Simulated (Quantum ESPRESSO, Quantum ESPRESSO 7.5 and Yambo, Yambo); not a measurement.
# CdS (Greenockite): Bethe-Salpeter spectra with Yambo

Aim: follow the lowest exciton of CdS (Greenockite) as the mesh is refined.

Program: Quantum ESPRESSO 7.5 and Yambo 5.3.0. Level of theory: PBE and many-body steps on it, plane waves. Results are calculated unless marked as measured.

**1. The starting structure**

It takes space group P6_3mc (No. 186, hexagonal). Conventional cell: a = 4.137 Å, b = 4.137 Å, c = 6.714 Å, α = 90.00°, β = 90.00°, γ = 120.00°. Nearest to Cd lie 4 S at 2.52 to 2.53 Å. Nearest to S lie 4 Cd at 2.52 to 2.53 Å. Farther neighbours and most contacts between anions are not listed.

The cell and positions come from the Crystallography Open Database and are kept as given unless a step says otherwise.

**2. Empty states on the mesh, 3×3×2 mesh, 172 bands**

This step: Quantum ESPRESSO 7.5; DFT, PBE, plane waves, norm-conserving pseudopotentials.

The sums over transitions need many empty states on a uniform mesh; this step solves for them.

pw.in reads:

```
&control
  calculation = 'nscf'
  prefix = 'x'
  outdir = 'o'
  pseudo_dir = 'pseudo'
/
&system
  ibrav = 0
  nat = 4
  ntyp = 2
  ecutwfc = 94.0
  nbnd = 172
  force_symmorphic = .true.
/
&electrons
  conv_thr = 1e-9
  electron_maxstep = 80
  diago_full_acc = .true.
  diago_thr_init = 5e-6
/
ATOMIC_SPECIES
  Cd 112.41 Cd.upf
  S 32.06 S.upf
CELL_PARAMETERS angstrom
  4.1370000000 -0.0000000000 0.0000000000
  -2.0685000000 3.5827470955 0.0000000000
  0.0000000000 0.0000000000 6.7144000000
ATOMIC_POSITIONS crystal
  Cd 0.6666666667 0.3333333333 0.0000000000
  Cd 0.3333333333 0.6666666667 0.5000000000
  S 0.6666666667 0.3333333333 0.3750000000
  S 0.3333333333 0.6666666667 0.8750000000
K_POINTS automatic
  3 3 2 0 0 0
```

Run with:

```console
OMP_NUM_THREADS=1 mpirun -n 8 pw.x -nk 4 -in pw.in > pw.out
```

The log of the run:

```text
Program PWSCF v.7.5 starts

     This program is part of the open-source Quantum ESPRESSO suite
     for quantum simulation of materials; please cite
         "P. Giannozzi et al., J. Phys.:Condens. Matter 21 395502 (2009);
         "P. Giannozzi et al., J. Phys.:Condens. Matter 29 465901 (2017);
         "P. Giannozzi et al., J. Chem. Phys. 152 154105 (2020);
     in publications or presentations arising from this work. More details at

     Atomic positions and unit cell read from directory:
     o/x.save/

     Message from routine setup:
[...]
37.7996  38.8198  39.0810  39.4437  40.3761  40.3774  40.5961  40.7104
     [... 10 further rows ...]
    71.2063  71.5376  71.7543  72.0912  72.5545  73.3488  73.4044  73.5601
    73.7562  74.3713  74.3817  74.9500

          k = 0.0000 0.3849-0.3081 ( 10356 PWs)   bands (ev):

     [... further k-points ...]

     highest occupied, lowest unoccupied level (ev):     6.9368    8.1553

     XML data file, pseudopotentials, collected wavefunctions

=------------------------------------------------------------------------------=
   JOB DONE.
=------------------------------------------------------------------------------=
```

It took 35 s on 8 MPI ranks of Arm Neoverse V1, shared host; peak memory 1 GiB; 4.1 min of CPU time.

Numbers from this step:

```yaml
gap: 1.219 eV
k_of_the_valence_top: 0, 0, 0
k_of_the_conduction_bottom: 0, 0, 0
least_direct_gap: 1.219 eV
k_points_computed: 6
lowest_point_of_the_top_converged_band_above_the_valence_top: 67.8380 eV
```

On this mesh the gap is 1.219 eV.

The density comes from a self-consistent run that is not shown.

**3. Conversion and set-up**

This step: Yambo 5.3.0; conversion and set-up on PBE, plane waves, norm-conserving pseudopotentials.

The states are converted to the many-body program's format and the q mesh is built.

Run with:

```console
(cd o/x.save; p2y > p2y.log; mv SAVE ../..); yambo > setup.log
```

The log of the run:

```text
 Yambo, version 5.3.0

 [02] CORE Variables Setup
 =========================

  [02.01] Unit cells
  ==================

  Cell kind             :  HCP
  Atoms in the cell     :  Cd  S
  number of Cd atoms    :  2
  number of S  atoms    :  2

  List of atomic masses
  Mass of Cd    :  112.4100
  Mass of S     :  32.06000

  List of atomic coordinates    : [cc]
  Cd1       :  3.908898  2.256804  0.000000  order 1
  Cd2       : -0.39089E-09   4.5136       6.3442      order 2
  S1       :  3.908898  2.256804  4.758141  order 3
[...]
IBZ Q-points                                      :   6
 BZ  Q-points                                      :  18

 K/Q-points units:
 rlu = crystal or reduced units; cc = cartesian coordinates; iku = interal k-units

 Q [1]          [rlu]:  0.000000  0.000000  0.000000
 Q [2]          [rlu]:  0.000000  0.000000 -0.500000
 Q [3]          [rlu]:  0.12044E-16  0.33333       0.0000
 Q [4]          [rlu]:  0.12044E-16  0.33333     -0.50000
 Q [5]          [rlu]:  0.333333  0.333333  0.000000
 Q [6]          [rlu]:  0.333333  0.333333 -0.500000

  [03.01] X indexes
  =================

   [03.01.01] Sigma indexes
   ========================

 [06] Game Over & Game summary
```

**4. Screening and self-energy, 3×3×2 mesh, 172 bands, screening to 129.3 eV**

Now the one-shot GW correction: screening in the RPA, then the self-energy of the levels asked for.

This step: G0W0 on PBE, plane waves, norm-conserving pseudopotentials.

gw1.in reads:

```
HF_and_locXC
gw0
dyson
ppa
em1d
rim_cut
RandQpts= 1000000
RandGvec= 1 RL
EXXRLvcs= 94 Ry
VXCRLvcs= 376 Ry
Chimod= "HARTREE"
% BndsRnXp
 1 | 172 |
%
NGsBlkXp= 9.5 Ry
% LongDrXp
 1 | 1 | 1 |
%
% GbndRnge
 1 | 172 |
%
DysSolver= "n"
ExtendOut
PPAPntXp= 27.21138 eV
% QPkrange
 1 | 1 | 25 | 28 |
%
```

Run with:

```console
OMP_NUM_THREADS=1 mpirun -n 8 yambo -F gw1.in -J gw1 -C gw1 > gw1.log
```

The log of the run:

```text
 Yambo, version 5.3.0

 [02] CORE Variables Setup
 =========================

  [... cell, symmetries and grids as in the set-up ...]

  [02.05] Energies & Occupations
  ==============================

  [X] === General ===
  [X] Electronic Temperature                        :  0.000000  0.000000 [eV K]
  [X] Bosonic    Temperature                        :  0.000000  0.000000 [eV K]
  [X] Finite Temperature mode                       : no
  [X] El. density                                   :  0.52251E+24 [cm-3]
[...]
Sx RL components                                 :  10299

   QP @ state[ 1 ] K range                          :  1  1
   QP @ state[ 1 ] b range                          :  25  28
   GF energies kind                                 : Perdew, Burke & Ernzerhof(X)+Perdew, Burke & Ernzerhof(C)
   GF WF`s kind                                     : Perdew, Burke & Ernzerhof(X)+Perdew, Burke & Ernzerhof(C)
   Xs energies kind                                 : Perdew, Burke & Ernzerhof(X)+Perdew, Burke & Ernzerhof(C)
   Xs WF`s kind                                     : Perdew, Burke & Ernzerhof(X)+Perdew, Burke & Ernzerhof(C)

 [11] Game Over & Game summary
```

Numbers from this step:

```
G0W0 gap on the points computed              : 2.119 eV
starting gap on the mesh                     : 1.219 eV
k of the valence top                         : 0, 0, 0
k of the conduction bottom                   : 0, 0, 0
least direct G0W0 gap on the computed points : 2.119 eV
```

The gap on the mesh goes from 1.22 eV to 2.12 eV, a correction of +0.90 eV.

The gap opens by 0.900 eV; the next steps shift the empty bands rigidly by 0.900 eV.

**5. Empty states on the mesh, 3×3×2 mesh, 49 bands**

This step: Quantum ESPRESSO 7.5; DFT, PBE, plane waves, norm-conserving pseudopotentials.

pw.in: that of step 2 with these lines changed.

```diff
@@ -11,3 +11,3 @@
   ecutwfc = 94.0
-  nbnd = 172
+  nbnd = 49
   force_symmorphic = .true.
```

Run with:

```console
OMP_NUM_THREADS=1 mpirun -n 8 pw.x -nk 4 -in pw.in > pw.out
```

The log of the run:

```text
[banner, memory and clock lines left out]
Program PWSCF v.7.5 starts

     Atomic positions and unit cell read from directory:
     o/x.save/

     Message from routine setup:
     using ibrav=0 with symmetry is DISCOURAGED, use correct ibrav instead

     bravais-lattice index     =            0
     lattice parameter (alat)  =       7.8178  a.u.
     unit-cell volume          =     671.5920 (a.u.)^3
     number of atoms/cell      =            4
     number of atomic types    =            2
     number of electrons       =        52.00
[...]
-0.3322  -0.2403  -0.2403   0.1021   2.5541   6.1680   6.1680   6.8934
[...]
25.8813

          k = 0.0000 0.0000-0.3081 ( 10360 PWs)   bands (ev):

[...]
27.6216

          k = 0.0000 0.3849 0.0000 ( 10331 PWs)   bands (ev):

[...]
15.2488  15.7717  16.4515  17.5080  18.1008  19.1998  19.4131  20.4470
    21.3249  21.4046  22.4526  22.9797  23.5682  23.7021  24.3415  24.5742
    24.7310

          k = 0.0000 0.3849-0.3081 ( 10356 PWs)   bands (ev):

     [... further k-points ...]

     highest occupied, lowest unoccupied level (ev):     6.9368    8.1553

     XML data file, pseudopotentials, collected wavefunctions
```

Run time: 6.1 s. Hardware: 8 MPI ranks; peak memory 0.61 GiB; 43 s of CPU time.

Numbers from this step:

* gap: 1.219 eV
* k of the valence top: 0, 0, 0
* k of the conduction bottom: 0, 0, 0
* least direct gap: 1.219 eV
* k points computed: 6
* lowest point of the top converged band, above the valence top: 17.79 eV

On this mesh the gap is 1.219 eV.

**6. Conversion and set-up**

This step: Yambo 5.3.0; conversion and set-up on PBE, plane waves, norm-conserving pseudopotentials.

Run with:

```console
(cd o/x.save; p2y > p2y.log; mv SAVE ../..); yambo > setup.log
```

The log of the run:

```text
 Yambo, version 5.3.0

 [02] CORE Variables Setup
 =========================

  [02.01] Unit cells
  ==================

  Cell kind             :  HCP
  Atoms in the cell     :  Cd  S
  number of Cd atoms    :  2
  number of S  atoms    :  2

  List of atomic masses
  Mass of Cd    :  112.4100
  Mass of S     :  32.06000

  List of atomic coordinates    : [cc]
  Cd1       :  3.908898  2.256804  0.000000  order 1
  Cd2       : -0.39089E-09   4.5136       6.3442      order 2
  S1       :  3.908898  2.256804  4.758141  order 3
[...]
IBZ Q-points                                      :   6
 BZ  Q-points                                      :  18

 K/Q-points units:
 rlu = crystal or reduced units; cc = cartesian coordinates; iku = interal k-units

 Q [1]          [rlu]:  0.000000  0.000000  0.000000
 Q [2]          [rlu]:  0.000000  0.000000 -0.500000
 Q [3]          [rlu]:  0.12044E-16  0.33333       0.0000
 Q [4]          [rlu]:  0.12044E-16  0.33333     -0.50000
 Q [5]          [rlu]:  0.333333  0.333333  0.000000
 Q [6]          [rlu]:  0.333333  0.333333 -0.500000

  [03.01] X indexes
  =================

   [03.01.01] Sigma indexes
   ========================

 [06] Game Over & Game summary
```

(Part 1 of 4 ends here.)

[Paths, hosts, dates, memory and timing lines, banners, echoed tables and standing remarks are left out of the program output.]

[Logs are printed without paths, hosts, clocks, repeated set-up lines and the standing remarks that a program may print on its own settings, such as how far it seeks lower states.]

[Runs of the session that timed out or met a known fault of the program may be left out.]

[Hosts, paths, dates, database ids (printed as entryN), source tags and the programs' standing remarks are cut or masked in the printed files.]
